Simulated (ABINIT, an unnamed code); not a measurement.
# Ba2SrWO6 (R-3): one start, several treatments of the self-energy, part 2 of 2

Wanted: the gap of Ba2SrWO6 (R-3) under several approximations, with cost.

ABINIT 10.8.3; PBEsol and many-body steps on it, plane waves. Known limits of the many-body steps: not at the basis limit; no spin-orbit coupling; coarse k mesh.

So far. Step 5 (G0W0, von der Linden-Horsch plasmon pole): Against G0W0 in ABINIT (2×2×2 mesh, 197 bands, screening to 141.5 eV, Godby-Needs plasmon pole), the gap moves by +0.101 eV. Step 6 (G0W0, Hybertsen-Louie plasmon pole): Against G0W0 in ABINIT (2×2×2 mesh, 197 bands, screening to 141.5 eV, Godby-Needs plasmon pole), the gap moves by +0.485 eV.

### Step 7. One-shot Hartree-Fock

This step: one-shot Hartree-Fock on PBEsol, plane waves, norm-conserving pseudopotentials.

The input, run.abi:

```
acell 3*1.0 Angstrom
rprim 
  3.108866162398 1.794904715713 4.968253647208
  -3.108866162398 1.794904715713 4.968253647208
  0.000000000000 -3.589809431492 4.968253647184
ntypat 4
znucl 56 38 74 8
natom 10
typat 1 1 2 3 4 4 4 4 4 4
xred 
  0.746828000000 0.746828000000 0.746828000000
  0.253172000000 0.253172000000 0.253172000000
  0.000000000000 0.000000000000 0.000000000000
  0.500000000000 0.500000000000 0.500000000000
  0.782256000000 0.285898000000 0.660721000000
  0.714102000000 0.339279000000 0.217744000000
  0.285898000000 0.660721000000 0.782256000000
  0.660721000000 0.782256000000 0.285898000000
  0.339279000000 0.217744000000 0.714102000000
  0.217744000000 0.714102000000 0.339279000000
pp_dirpath "pseudos"
pseudos "Ba.upf, Sr.upf, W.upf, O.upf"
ecut 36
ngkpt 2 2 2
nshiftk 1
shiftk 0 0 0
kptopt 1
chksymbreak 0
istwfk *1
occopt 1
irdwfk 1
optdriver 4
nband 44
gwcalctyp 5
ecutsigx 36
symsigma 1
nkptgw 2
kptgw 
  0.5000000000 0.5000000000 0.0000000000
  0.0000000000 0.0000000000 0.0000000000
bdgw 
  39 42
  38 43
ixc_sigma 40
fftgw 31
indata_prefix "in"
outdata_prefix "out"
tmpdata_prefix "tmp"
```

Launch:

```
$ OMP_NUM_THREADS=1 mpirun -n 8 abinit run.abi > log
```

Numbers of over 12 decimals in the logs are rounded to 6 here.

The program printed:

```text
.Version 10.8.3 of ABINIT. v10.8.2 released Aug 2026.

 Symmetries : space group R-3 (#148); Bravais hR (rhombohedral)
[... echo of the input left out ...]
== DATASET  1 ==================================================================
-   mpi_nproc: 8, omp_nthreads: 1 (-1 if OMP is not activated)

--- !DatasetInfo
iteration_state: {dtset: 1, }
dimensions: {natom: 10, nkpt: 4, mband: 44, nsppol: 1, nspinor: 1, nspden: 1, mpw: 11612, }
cutoff_energies: {ecut:  36.0, pawecutdg:  -1.0, }
[...]
Band     E0 <VxcDFT>   SigX SigC(E0)      Z dSigC/dE  Sig(E)    E-E0       E
[...]
42   8.495 -16.216 -10.905   0.000   1.000   0.000 -10.905   5.311  13.805
       43   8.495 -16.216 -10.905   0.000   1.000   0.000 -10.905   5.311  13.805

== END DATASET(S) ==============================================================
================================================================================

 -outvars: echo values of variables after computation  --------
           etotal      0.0000000000E+00
            nband          44
             nkpt           4
          spgroup         148
 [... the other variables as echoed above ...]

 Calculation completed.
```

Numbers from this step:

* quasiparticle gap on the points computed: 12.94 eV
* starting gap on the mesh: 2.840 eV
* k of the valence top: 0.5, 0.5, 0
* k of the conduction bottom: 0.5, 0.5, 0
* least direct quasiparticle gap on the computed points: 12.94 eV

Against G0W0 in ABINIT (2×2×2 mesh, 197 bands, screening to 141.5 eV, Godby-Needs plasmon pole), the gap moves by +8.444 eV.

### Step 8. Screening, 2×2×2 mesh, 197 bands, screening to 141.5 eV

This step: RPA screening on PBEsol, plane waves, norm-conserving pseudopotentials.

run.abi: that of step 7 with these lines changed.

```diff
@@ -31,16 +31,14 @@
 irdwfk 1
-optdriver 4
-nband 44
-gwcalctyp 5
-ecutsigx 36
-symsigma 1
-nkptgw 2
-kptgw 
-  0.5000000000 0.5000000000 0.0000000000
-  0.0000000000 0.0000000000 0.0000000000
-bdgw 
-  39 42
-  38 43
-ixc_sigma 40
-fftgw 31
+optdriver 3
+nband 197
+ecuteps 5.2
+inclvkb 2
+awtr 1
+symchi 1
+gwcalctyp 2
+nfreqre 16
+freqremax 40 eV
+nfreqim 8
+spmeth 1
+nomegasf 120
 indata_prefix "in"
```

The program printed:

```text
.Version 10.8.3 of ABINIT. v10.8.2 released Aug 2026.

 Symmetries : space group R-3 (#148); Bravais hR (rhombohedral)
[... echo of the input left out ...]
== DATASET  1 ==================================================================
-   mpi_nproc: 8, omp_nthreads: 1 (-1 if OMP is not activated)

--- !DatasetInfo
iteration_state: {dtset: 1, }
dimensions: {natom: 10, nkpt: 4, mband: 197, nsppol: 1, nspinor: 1, nspden: 1, mpw: 11612, }
cutoff_energies: {ecut:  36.0, pawecutdg:  -1.0, }
electrons: {nelect:   8.00000000E+01, charge:   0.00000000E+00, occopt:   1.00000000E+00, tsmear:   1.00000000E-02, }

 SCREENING: Calculation of the susceptibility and dielectric matrices

 Based on a program developped by R.W. Godby, V. Olevano, G. Onida, and L. Reining.
 Incorporated in ABINIT by V. Olevano, G.-M. Rignanese, and M. Torrent.
.Using double precision arithmetic ; gwpc =  8

[... cell and pseudopotentials left out ...]
--------------------------------------------------------------------------------

 ==== K-mesh for the wavefunctions ====
 Number of points in the irreducible wedge :     4
[... list of points left out ...]
 Together with  6 symmetry operations and time-reversal symmetry
 yields     8 points in the full Brillouin Zone.

 ==== Q-mesh for the screening function ====
 Number of points in the irreducible wedge :     4
[... list of points left out ...]
 Together with  6 symmetry operations and time-reversal symmetry
 yields     8 points in the full Brillouin Zone.

 setmesh: FFT mesh size selected  =    45x   45x   45
          total number of points  =        91125

 vcoul_init : cutoff-mode = AUXILIARY_FUNCTION
 q-points for optical limit:   1
     1)      0.000010    0.000020    0.000030

- screening: taking advantage of time-reversal symmetry
- Maximum band index for partially occupied states nbvw = 40
- Remaining bands to be divided among processors   nbcw = 157
- Number of bands treated by each node ~19

 Number of electrons calculated from density =   80.0000; Expected =   80.0000
 average of density, n =  0.071268
 r_s =    1.4963
 omega_plasma =   25.7515 [eV]

 calculating chi0 at frequencies [eV] :
  1    0.000000E+00    0.000000E+00
  2    2.666667E+00    0.000000E+00
  3    5.333333E+00    0.000000E+00
[...]
23    0.000000E+00    6.558467E+01
 24    0.000000E+00    9.234393E+01

--------------------------------------------------------------------------------
  q-point number  1        q = ( 0.000000, 0.000000, 0.000000) [r.l.u.]
--------------------------------------------------------------------------------
[... chi0 elements left out ...]
  [... further frequencies ...]

 No. of calculated frequencies >  15, stop printing
 For q-point:  0.000010 0.000020 0.000030
  dielectric constant =   4.5665
  dielectric constant without local fields =   5.4565

  Average fulfillment of the sum rule on Im[epsilon] for q-point    1 :     63.00  [%]
[... wings left out ...]
  q-point number  2        q = ( 0.500000, 0.000000, 0.000000) [r.l.u.]
--------------------------------------------------------------------------------
[... chi0 elements left out ...]
  [... further frequencies ...]

 No. of calculated frequencies >  15, stop printing
  Average fulfillment of the sum rule on Im[epsilon] for q-point    2 :     68.93  [%]

 [... 2 further q-points ...]
```

Numbers from this step:

| Item | Value |
| --- | --- |
| ε∞ with local fields, on this mesh, along the program's q direction | 4.566 |
| the same without local fields | 5.457 |
| plasma frequency | 25.75 eV |
| plane waves in the screening matrix | 621 |

### Step 9. G0W0, contour deformation

This step: G0W0 on PBEsol, plane waves, norm-conserving pseudopotentials.

run.abi: that of step 8 with these lines changed.

```diff
@@ -31,14 +31,17 @@
 irdwfk 1
-optdriver 3
+optdriver 4
 nband 197
+gwcalctyp 2
+ecutsigx 36
+symsigma 1
+nkptgw 2
+kptgw 
+  0.5000000000 0.5000000000 0.0000000000
+  0.0000000000 0.0000000000 0.0000000000
+bdgw 
+  39 42
+  38 43
 ecuteps 5.2
-inclvkb 2
-awtr 1
-symchi 1
-gwcalctyp 2
-nfreqre 16
-freqremax 40 eV
-nfreqim 8
-spmeth 1
-nomegasf 120
+irdscr 1
+gwmem 01
 indata_prefix "in"
```

The program printed:

```text
.Version 10.8.3 of ABINIT. v10.8.2 released Aug 2026.

 Symmetries : space group R-3 (#148); Bravais hR (rhombohedral)
[... echo of the input left out ...]
== DATASET  1 ==================================================================
-   mpi_nproc: 8, omp_nthreads: 1 (-1 if OMP is not activated)

--- !DatasetInfo
iteration_state: {dtset: 1, }
dimensions: {natom: 10, nkpt: 4, mband: 197, nsppol: 1, nspinor: 1, nspden: 1, mpw: 11612, }
cutoff_energies: {ecut:  36.0, pawecutdg:  -1.0, }
[...]
Band     E0 <VxcDFT>   SigX SigC(E0)      Z dSigC/dE  Sig(E)    E-E0       E
[...]
43   8.495 -16.216 -10.905  -3.162   0.780  -0.283 -14.541   1.675  10.170
       43   0.000   0.000   0.000  -0.000   0.000   0.000  -0.000  -0.000  -0.000

== END DATASET(S) ==============================================================
================================================================================

 -outvars: echo values of variables after computation  --------
           etotal      0.0000000000E+00
            nband         197
             nkpt           4
          spgroup         148
 [... the other variables as echoed above ...]

 Calculation completed.
```

Numbers from this step:

```
G0W0 gap on the points computed              : 4.467 eV
starting gap on the mesh                     : 2.840 eV
k of the valence top                         : 0.5, 0.5, 0
k of the conduction bottom                   : 0.5, 0.5, 0
least direct G0W0 gap on the computed points : 4.467 eV
```

Against G0W0 in ABINIT (2×2×2 mesh, 197 bands, screening to 141.5 eV, Godby-Needs plasmon pole), the gap moves by −0.033 eV.

### Step 10. Side by side

```
                                     run   mesh  bands  screening cutoff (eV)  DFT gap (eV)  gap on the mesh (eV)  direct (eV)  ε∞ used
          G0W0, Godby-Needs plasmon pole  2×2×2    197                  141.5         2.840                 4.500        4.500     4.53
G0W0, von der Linden-Horsch plasmon pole  2×2×2    197                  141.5         2.840                 4.601        4.601     4.53
      G0W0, Hybertsen-Louie plasmon pole  2×2×2    197                  141.5         2.840                 4.985        4.985     4.53
                   one-shot Hartree-Fock  2×2×2      -                      -         2.840                12.944       12.944        -
               G0W0, contour deformation  2×2×2    197                  141.5         2.840                 4.467        4.467     4.57
```

### Step 11. What came out

```json
{
  "G0W0, Godby-Needs plasmon pole": "4.500 eV",
  "G0W0, von der Linden-Horsch plasmon pole": "4.601 eV",
  "G0W0, Hybertsen-Louie plasmon pole": "4.985 eV",
  "one-shot Hartree-Fock": "12.944 eV",
  "G0W0, contour deformation": "4.467 eV",
  "known limits": "not at the basis limit; no spin-orbit coupling; coarse k mesh"
}
```

**Reading.** G0W0, von der Linden-Horsch plasmon pole: +0.101 eV against G0W0, Godby-Needs plasmon pole. G0W0, Hybertsen-Louie plasmon pole: +0.485 eV against G0W0, Godby-Needs plasmon pole. One-shot Hartree-Fock: +8.444 eV against G0W0, Godby-Needs plasmon pole. G0W0, contour deformation: −0.033 eV against G0W0, Godby-Needs plasmon pole. Bare exchange alone opens the gap to 12.94 eV; against G0W0, correlation takes back 8.44 eV. Bands and cutoff are finite, so the gap is not at the basis limit. The miss can reach some tenths of an eV and take either sign; the mesh is an error of its own. In the G0W0 runs levels were corrected at 2 k points alone, so a gap called «on the mesh» is the least over those, and an edge elsewhere would be missed. The 2×2×2 mesh is coarse for this cell, which bears on the long-range parts of exchange and screening. The many-body steps are scalar-relativistic: spin-orbit coupling is not in them.

[Paths, hosts, dates, memory and timing lines, banners, echoed tables and standing remarks are left out of the program output.]

[Logs are printed without paths, hosts, clocks, repeated set-up lines and the standing remarks that a program may print on its own settings, such as how far it seeks lower states.]

[Runs of the session that timed out or met a known fault of the program may be left out.]

[Hosts, paths, dates, database ids (printed as entryN), source tags and the programs' standing remarks are cut or masked in the printed files.]

[G0W0 gaps are taken among the corrected bands and points alone; a level outside them can change the order at an edge.]

[Where the unnamed code stands beside ABINIT at settings called matched, ABINIT's density can come from a denser mesh and the files from another edition; pairs whose starting gaps differed by over 0.03 eV were left out, so agreement reads better than it is.]
